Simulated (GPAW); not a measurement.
# Cost against accuracy in the optics of SrVO3

Settings are changed, step by step, from a base run on SrVO3.

Main program and level: GPAW 26.7.0; DFT, PBE, plane-wave PAW (GPAW data sets), scalar-relativistic, RPA, optical limit.

## Step 1: Starting point

Symmetry: Pm-3m, No. 221, cubic system. The conventional cell has a = 3.841 Å, b = 3.841 Å, c = 3.841 Å, α = 90.00°, β = 90.00°, γ = 90.00°. Nearest to Sr lie 12 O at 2.72 Å. Nearest to V lie 6 O at 1.92 Å. Nearest to O lie 2 V at 1.92 Å and 4 Sr at 2.72 Å. Farther neighbours and most contacts between anions are not listed.

## Step 2: Ground state

The self-consistent density comes first; it also tells whether there is a gap, which decides the occupations and the need for a Drude term.

This step: DFT, PBE, plane-wave PAW (GPAW data sets), scalar-relativistic, ground state (GPAW 26.7.0).

gs.py reads:

```python
from ase import Atoms
from ase.dft.bandgap import bandgap
from gpaw import GPAW, PW, FermiDirac

atoms = Atoms(['Sr', 'V', 'O', 'O', 'O'],
              cell=[[3.840900000000, 0.000000000000, 0.000000000000],
                    [0.000000000000, 3.840900000000, 0.000000000000],
                    [0.000000000000, 0.000000000000, 3.840900000000]],
              scaled_positions=[[0.500000000000, 0.500000000000, 0.500000000000],
                                [0.000000000000, 0.000000000000, 0.000000000000],
                                [0.000000000000, 0.000000000000, 0.500000000000],
                                [0.000000000000, 0.500000000000, 0.000000000000],
                                [0.500000000000, 0.000000000000, 0.000000000000]],
              pbc=[True, True, True])
atoms.set_initial_magnetic_moments([0.0, 2.0, 0.0, 0.0, 0.0])
atoms.calc = GPAW(mode=PW(450), xc='PBE', kpts={'size': (6, 6, 6), 'gamma': True},
                  occupations=FermiDirac(0.05), maxiter=150, txt='gs.txt')
print('energy (eV)', atoms.get_potential_energy())
print('Fermi level (eV)', atoms.calc.get_fermi_level())
print('valence electrons', atoms.calc.get_number_of_electrons())
print('gap (eV)', bandgap(atoms.calc, output=None)[0])
print('direct gap (eV)', bandgap(atoms.calc, direct=True, output=None)[0])
print('moments', atoms.get_magnetic_moments().round(3).tolist())
atoms.calc.write('gs.gpw')
```

Started as:

```bash
$ OMP_NUM_THREADS=1 python gs.py
```

Numbers of over 12 decimals in the logs are rounded to 6 here.

Log:

```text
__  _  _
 | _ |_)|_||  |
 |__||  | ||/\| - 26.7.0

Versions:
  Python: 3.12.14
  ASE:    3.29.0
  Numpy:  2.5.5
  Scipy:  1.18.1
  Libxc:  7.0.0

Input parameters:
  mode=PW(ecut=450.000000),
  kpts=MonkhorstPack(size=(6, 6, 6), gamma=True),
  maxiter=150,
  occupations=Occupations(name='fermi-dirac', width=0.05, fixmagmom=False),
  xc=XC(name='PBE')

Diagonalizing LCAO Hamiltonian
Converting LCAO to pw mode
[...]
|         16 |         5.470 |     1.000 |         5.468 |     1.000 |
[...]
|         28 |        15.295 |     0.000 |        15.342 |     0.000 |
|         29 |        15.295 |     0.000 |        15.342 |     0.000 |

No gap
No difference between direct/indirect transitions

--- standard output ---
energy (eV) -36.640233
Fermi level (eV) 8.688052
valence electrons 41.0
gap (eV) 0.0
direct gap (eV) 0.0
moments [0.001, 0.449, -0.004, -0.004, -0.004]
[key lines of the parts left out:]
Converged in 13 steps
Free energy:     -36.646862
dipole moment: (-31.148370, -31.148370, -31.148370)  # |e|*Ang
```

It took 28 s on 1 thread of Arm Neoverse V2, shared host; peak memory 0.17 GiB.

Read-outs, printed or worked out from the files:

| Quantity | Value |
| --- | --- |
| energy | -36.64 eV |
| Fermi energy | 8.688 eV |
| electrons | 41 |
| site moments | 0.001, 0.449, -0.004, -0.004, -0.004 μB |

There are states at the Fermi level within the smearing, so the occupations stay smeared and the carriers get a Drude term.

## Step 3: Bands for the response

The response needs many more empty bands than the density does.

This step: DFT, PBE, plane-wave PAW (GPAW data sets), scalar-relativistic, bands at fixed density (GPAW 26.7.0).

nscf.py reads:

```python
from ase.dft.bandgap import bandgap
from gpaw import GPAW, FermiDirac

calc = GPAW('gs.gpw').fixed_density(kpts={'size': (10, 10, 10), 'gamma': True}, nbands=48, convergence={'bands': 42},
                                    occupations=FermiDirac(0.05), txt='nscf.txt')
print('gap (eV)', bandgap(calc, output=None)[0])
print('direct gap (eV)', bandgap(calc, direct=True, output=None)[0])
print('top band over the Fermi level (eV)', min(calc.get_eigenvalues(kpt=k)[41] for k in range(len(calc.get_ibz_k_points()))) - calc.get_fermi_level())
calc.write('full.gpw', mode='all')
```

Started as:

```bash
$ OMP_NUM_THREADS=1 python nscf.py
```

Log:

```text
Diagonalizing LCAO Hamiltonian
Converting LCAO to pw mode
convergence criteria:
- Maximum integral of absolute [eigenst]ate change: 4e-08 eV^2 / valence electron
maximum number of iterations: 150

SCF iterations
|iter     |      energy | eigst |  dens |  magmom |
|iter:   1||             | +2.92 |       |  +0.4778|
|iter:   2||             | +1.81 |       |  +0.4778|
|iter:   3||             | +0.83 |       |  +0.4778|
[...]
|iter:  10||             | -6.38 |       |  +0.4778|
|iter:  11||             | -7.23 |       |  +0.4778|
|iter:  12||             | -7.82c|       |  +0.4778|
SCF steps: 12
  __  _  _
 | _ |_)|_||  |
 |__||  | ||/\| - 26.7.0

Versions:
  Python: 3.12.14
  ASE:    3.29.0
  Numpy:  2.5.5
  Scipy:  1.18.1
  Libxc:  7.0.0

Input parameters:
  mode=PW(ecut=450.000000),
  convergence={'bands': 42},
  gpts=array([20, 20, 20]),
  kpts=MonkhorstPack(size=(10, 10, 10), gamma=True),
  maxiter=150,
  nbands=48,
  occupations=Occupations(name='fermi-dirac', width=0.05, fixmagmom=False),
  parallel={},
  xc=XC(name='PBE')

--- standard output ---
gap (eV) 0.0
direct gap (eV) 0.0
top band over the Fermi level (eV) 20.583697
```

Wall time 91 s (1 thread); peak memory 0.29 GiB.

## Step 4: Dielectric function, RPA

Local fields let the induced charge screen the field inside the cell, which as a rule lowers ε, most along directions where the density is uneven.

This step: DFT, PBE, plane-wave PAW (GPAW data sets), scalar-relativistic, RPA, optical limit (GPAW 26.7.0).

df.py reads:

```python
from gpaw.response.df import DielectricFunction

df = DielectricFunction('full.gpw', frequencies={'type': 'nonlinear', 'domega0': 0.03, 'omega2': 8},
                        ecut=80,
                        eta=0.1,
                        nbands=42,
                        rate=0.03,
                        txt='df.txt')
for direction in ['x']:
    df.get_dielectric_function(xc='RPA', direction=direction, filename=f'df_{direction}.csv')
```

Started as:

```bash
$ OMP_NUM_THREADS=1 python df.py
```

Log:

```text
Using integrator: PointIntegrator
NonLinearFrequencyDescriptor(from 0.000 to 89.005 eV, 530 points)
Nonperiodic BCs:  [False False False]
Using integrator: PointIntegrator
NonLinearFrequencyDescriptor(from 0.000 to 89.005 eV, 530 points)
Nonperiodic BCs:  [False False False]
Using integrator: PointIntegrator

Calculating chi0 body with:
    Ground state adapter containing:
    Number of spins: 2
    Number of kpoints: 1000
    Number of irreducible kpoints: 56
    Number of completely occupied states: 20
    Number of partially occupied states: 23

[...]
Integral kind: spectral function wings

Calculating drude chi0 with:
    Number of frequency points:530
    Plasma frequency decay rate: 0.03 eV

    Ground state adapter containing:
    Number of spins: 2
    Number of kpoints: 1000
    Number of irreducible kpoints: 56
    Number of completely occupied states: 20
    Number of partially occupied states: 23

Symmetries of q_c:
    Direct symmetries (Uq -> q): 48
    Indirect symmetries (TUq -> q): 0
In total 48 allowed symmetries.

56 groups of equivalent kpoints. 94.400000% reduction.

Integral kind: intraband
Plasma frequency:
[[2.28+0.j 0.  +0.j 0.  +0.j]
 [0.  +0.j 2.28+0.j 0.  +0.j]
 [0.  +0.j 0.  +0.j 2.28+0.j]]
```

Run time: 20 s. Hardware: 1 thread; peak memory 0.43 GiB.

Read-outs, printed or worked out from the files:

| Item | Value |
| --- | --- |
| centre of weight of the strongest loss peak in the window | 1.035 eV |

Sum at mesh points, not converged in k. Im ε, E ∥ x against photon energy; read off at these points:

photon energy (eV), Im ε, E ∥ x and a bar:
```
    0.500        4.3 ##################
    0.750        1.2 ####
    1.000        0.6 #
    1.250        0.3 
    1.500        0.3 
    1.750        0.3 
    2.000        0.4 
    2.250        0.4 #
    2.500        0.4 #
    2.750        0.8 ##
    3.000        1.9 #######
    3.250        5.1 #####################
    3.500        6.6 ############################
    3.636        7.0 ##############################
    3.750        6.3 ###########################
    4.000        5.8 #########################
    4.250        4.8 ####################
    4.500        4.0 #################
    4.750        3.3 #############
    5.000        2.6 ##########
    5.250        3.0 ############
    5.500        2.5 ##########
    5.750        2.3 #########
    6.000        2.9 ############
    6.250        2.8 ###########
    6.500        2.8 ###########
    6.750        3.7 ###############
    6.875        4.2 ##################
    7.000        4.0 #################
    7.250        3.8 ###############
    7.500        3.3 #############
    7.750        3.3 #############
    8.000        2.8 ###########
    8.250        3.1 #############
    8.500        3.9 ################
    8.578        4.1 #################
    8.750        3.9 ################
    9.000        3.7 ###############
    9.250        3.1 ############
    9.500        2.9 ############
    9.750        2.8 ###########
   10.000        3.3 ##############
   10.250        3.0 ############
   10.500        2.3 #########
   10.750        2.1 ########
   11.000        1.9 #######
   11.250        1.7 ######
   11.500        2.1 ########
   11.750        2.5 ##########
   11.866        2.6 ##########
   12.000        2.4 ##########
   12.250        2.1 ########
   12.500        1.8 #######
   12.750        1.9 #######
   13.000        1.5 ######
   13.250        1.0 ###
   13.500        0.9 ###
   13.750        1.0 ###
   14.000        0.8 ##
   14.250        0.6 #
   14.500        0.6 ##
   14.750        0.8 ##
```

The most distinct maxima of the Im ε, E ∥ x lie at 3.64, 6.87, 8.58 and 11.87 eV, the highest at 3.64 eV. 

## Step 5: Carrier damping, 0.4 eV

The carriers' scattering rate is a typed number in the Drude term.

df.py, as its differences from that of step 4:

```diff
@@ -6,3 +6,3 @@
                         nbands=42,
-                        rate=0.03,
+                        rate=0.4,
                         txt='df.txt')
```

Started as:

```bash
$ OMP_NUM_THREADS=1 python df.py
```

Log:

```text
Using integrator: PointIntegrator
NonLinearFrequencyDescriptor(from 0.000 to 89.005 eV, 530 points)
Nonperiodic BCs:  [False False False]
Using integrator: PointIntegrator
NonLinearFrequencyDescriptor(from 0.000 to 89.005 eV, 530 points)
Nonperiodic BCs:  [False False False]
Using integrator: PointIntegrator

Calculating chi0 body with:
    Ground state adapter containing:
    Number of spins: 2
    Number of kpoints: 1000
    Number of irreducible kpoints: 56
    Number of completely occupied states: 20
    Number of partially occupied states: 23

[...]
Integral kind: spectral function wings

Calculating drude chi0 with:
    Number of frequency points:530
    Plasma frequency decay rate: 0.4 eV

    Ground state adapter containing:
    Number of spins: 2
    Number of kpoints: 1000
    Number of irreducible kpoints: 56
    Number of completely occupied states: 20
    Number of partially occupied states: 23

Symmetries of q_c:
    Direct symmetries (Uq -> q): 48
    Indirect symmetries (TUq -> q): 0
In total 48 allowed symmetries.

56 groups of equivalent kpoints. 94.400000% reduction.

Integral kind: intraband
Plasma frequency:
[[2.28+0.j 0.  +0.j 0.  +0.j]
 [0.  +0.j 2.28+0.j 0.  +0.j]
 [0.  +0.j 0.  +0.j 2.28+0.j]]
```

Run time: 20 s. Hardware: 1 thread; peak memory 0.43 GiB.

The runs together. The Im ε by photon energy; read off at these points:

| photon energy (eV) | base run | carrier damping, 0.4 eV |
| --- | --- | --- |
| 0.50 | 4.32 | - |
| 1.00 | 0.598 | - |
| 1.50 | 0.260 | 1.24 |
| 2.00 | 0.368 | 0.811 |
| 2.50 | 0.426 | 0.659 |
| 3.00 | 1.95 | 2.08 |
| 3.50 | 6.55 | 6.64 |
| 3.64 | 7.01 | 7.09 |
| 4.00 | 5.82 | 5.88 |
| 4.50 | 3.99 | 4.03 |
| 5.00 | 2.58 | 2.61 |
| 5.50 | 2.49 | 2.51 |
| 6.00 | 2.91 | 2.93 |
| 6.50 | 2.82 | 2.84 |
| 6.87 | 4.22 | 4.23 |
| 7.00 | 4.05 | 4.06 |
| 7.50 | 3.26 | 3.27 |
| 8.00 | 2.84 | 2.85 |
| 8.50 | 3.87 | 3.88 |
| 8.58 | 4.07 | 4.07 |
| 9.00 | 3.75 | 3.75 |
| 9.50 | 2.94 | 2.95 |
| 10.00 | 3.34 | 3.34 |
| 10.50 | 2.28 | 2.28 |
| 11.00 | 1.86 | 1.86 |
| 11.50 | 2.10 | 2.10 |
| 11.87 | 2.60 | 2.60 |
| 12.00 | 2.44 | 2.44 |
| 12.50 | 1.75 | 1.75 |
| 13.00 | 1.54 | 1.54 |
| 13.50 | 0.882 | 0.883 |
| 14.00 | 0.752 | 0.753 |
| 14.50 | 0.612 | 0.614 |

The most distinct maxima of the Im ε (base run) lie at 3.64, 6.87, 8.58 and 11.87 eV, the highest at 3.64 eV. 

## Step 6: A changed input

In this try the input is made faulty on purpose, to show what that does.

df.py reads:

```python
from gpaw.response.df import DielectricFunction

df = DielectricFunction('full.gpw', frequencies={'type': 'nonlinear', 'domega0': 0.03, 'omega2': 8},
                        ecut=1,
                        eta=0.1,
                        nbands=42,
                        rate=0.03,
                        txt='df.txt')
for direction in ['x']:
    df.get_dielectric_function(xc='RPA', direction=direction, filename=f'df_{direction}.csv')
```

Started as:

```bash
$ OMP_NUM_THREADS=1 python df.py
```

Log:

```text
Using integrator: PointIntegrator
NonLinearFrequencyDescriptor(from 0.000 to 89.005 eV, 530 points)
Nonperiodic BCs:  [False False False]
Using integrator: PointIntegrator
NonLinearFrequencyDescriptor(from 0.000 to 89.005 eV, 530 points)
Nonperiodic BCs:  [False False False]
Using integrator: PointIntegrator

Calculating chi0 body with:
    Ground state adapter containing:
    Number of spins: 2
    Number of kpoints: 1000
    Number of irreducible kpoints: 56
    Number of completely occupied states: 20
    Number of partially occupied states: 23

    Linear response parametrization:
    q_c: [0.0, 0.0, 0.0]
    Number of frequency points: 530
    Planewave cutoff: 1.0
    Number of bands: 42
    Number of planewaves: 1
    Broadening (eta): 0.1

Integrating chi0 body.

Symmetries of q_c:
    Direct symmetries (Uq -> q): 48
    Indirect symmetries (TUq -> q): 0
In total 48 allowed symmetries.

56 groups of equivalent kpoints. 94.400000% reduction.

Integral kind: spectral function

Calculating chi0 optical extensions with:
    Ground state adapter containing:
    Number of spins: 2
    Number of kpoints: 1000
    Number of irreducible kpoints: 56
    Number of completely occupied states: 20
    Number of partially occupied states: 23

    Linear response parametrization:
    Number of frequency points: 530
    Planewave cutoff: 1.0
    Number of bands: 42
    Number of planewaves: 1
    Broadening (eta): 0.1
Integrating chi0 head and wings.

Symmetries of q_c:
    Direct symmetries (Uq -> q): 48
    Indirect symmetries (TUq -> q): 0
In total 48 allowed symmetries.

56 groups of equivalent kpoints. 94.400000% reduction.

Integral kind: spectral function wings

Calculating drude chi0 with:
    Number of frequency points:530
    Plasma frequency decay rate: 0.03 eV

    Ground state adapter containing:
    Number of spins: 2
    Number of kpoints: 1000
    Number of irreducible kpoints: 56
    Number of completely occupied states: 20
    Number of partially occupied states: 23

Symmetries of q_c:
    Direct symmetries (Uq -> q): 48
    Indirect symmetries (TUq -> q): 0
In total 48 allowed symmetries.

56 groups of equivalent kpoints. 94.400000% reduction.

Integral kind: intraband
Plasma frequency:
[[2.28+0.j 0.  +0.j 0.  +0.j]
 [0.  +0.j 2.28+0.j 0.  +0.j]
 [0.  +0.j 0.  +0.j 2.28+0.j]]
```

Wall time 18 s (1 thread); peak memory 0.27 GiB.

The run finished. A setting was moved off its sound value on purpose, so it serves as a test and not as the result.

The fault put into the input: a local-field cutoff so low that hardly any G vector is left.

The cure is to go back to the base run's input.

The centre of weight of the strongest loss peak goes from 1.04 to 1.02 eV, at about the same cost with the bands' step included (this step alone took 18 s, against 20 s).

The Im ε has structure finer than the step of the table below, so its rows give means over 0.5 eV, whole bins alone (the curve runs from 0.305 to 15.0 eV). Peaks (eV: height): sound run 3.64: 7.03, 6.87: 4.24, 8.58: 4.07, 11.87: 2.60; this run 3.59: 7.23, 6.87: 4.15, 8.58: 4.33, 11.71: 2.93.

The runs together. Im ε against photon energy; means over each step:

| photon energy (eV) | sound run | this run |
| --- | --- | --- |
| 1.0 | 0.655 | 0.655 |
| 1.5 | 0.269 | 0.270 |
| 2.0 | 0.367 | 0.373 |
| 2.5 | 0.490 | 0.506 |
| 3.0 | 2.45 | 2.60 |
| 3.5 | 6.31 | 6.58 |
| 4.0 | 5.52 | 5.51 |
| 4.5 | 3.99 | 3.93 |
| 5.0 | 2.81 | 2.78 |
| 5.5 | 2.55 | 2.52 |
| 6.0 | 2.75 | 2.71 |
| 6.5 | 3.10 | 3.04 |
| 7.0 | 4.02 | 3.93 |
| 7.5 | 3.36 | 3.34 |
| 8.0 | 2.98 | 3.10 |
| 8.5 | 3.72 | 3.95 |
| 9.0 | 3.62 | 3.84 |
| 9.5 | 2.97 | 3.20 |
| 10.0 | 3.14 | 3.43 |
| 10.5 | 2.39 | 2.52 |
| 11.0 | 1.87 | 2.10 |
| 11.5 | 2.10 | 2.58 |
| 12.0 | 2.42 | 2.49 |
| 12.5 | 1.86 | 1.77 |
| 13.0 | 1.50 | 1.28 |
| 13.5 | 0.920 | 0.861 |
| 14.0 | 0.772 | 0.717 |
| 14.5 | 0.640 | 0.628 |

[end of part 1 of 2]

[Machine, clock and banner lines and Python warnings are left out of the logs.]

[Logs are printed without paths, hosts, clocks, repeated set-up lines and the standing remarks that a program may print on its own settings, such as how far it seeks lower states.]

[Hosts, paths, dates, database ids (printed as entryN), source tags and the programs' standing remarks are cut or masked in the printed files.]
